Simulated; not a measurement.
## The energy per atom of MgP2O6 (C2/c)

The structure is monoclinic, space group C2/c (No. 15). The conventional cell has a = 11.749 Å, b = 8.262 Å, c = 9.984 Å, α = 90.00°, β = 119.03°, γ = 90.00°. Mg has 6 O at 1.99 to 2.16 Å nearest. Mg has 6 O at 2.01 to 2.09 Å nearest. P has 4 O at 1.47 to 1.60 Å nearest. Nearest to P lie 4 O at 1.47 to 1.60 Å. Nearest to O lie 1 P at 1.47 Å and 1 Mg at 1.99 Å. Nearest to O lie 1 P at 1.51 Å and 2 Mg at 2.09 to 2.16 Å. Farther neighbours and most contacts between anions are not listed.

| Quantity | Value |
| --- | --- |
| method | plane-wave PAW DFT, r2SCAN; relaxation of a reference phase for chemical potentials; PAW set soft_1 |
| program | unnamed code |
| settings | cutoff 500 eV, 4×4×3 k-mesh, smearing width 0.01 eV, PAW set soft 1 |
| cost | 1 run, 3.2 min in all on 4 threads of Arm Neoverse V1, shared host (the runs of this entry) |
| formation energy from Mg (hcp), P (black phosphorus) and O (O2 molecule) | -2.587 eV/atom |
| volume per atom, start and end | 11.68 and 11.77 Å³ |
| cell vectors at the end, lengths | 7.182, 7.182, 9.984 Å |

The cell grew by 0.8 % in volume. First to last step the energy falls by 0.020 eV, across changes of basis; the largest move, 0.020 Å, is that of O21 and 3 other atoms alike.

[Hosts, paths, dates, database ids (printed as entryN), source tags and the programs' standing remarks are cut or masked in the printed files.]
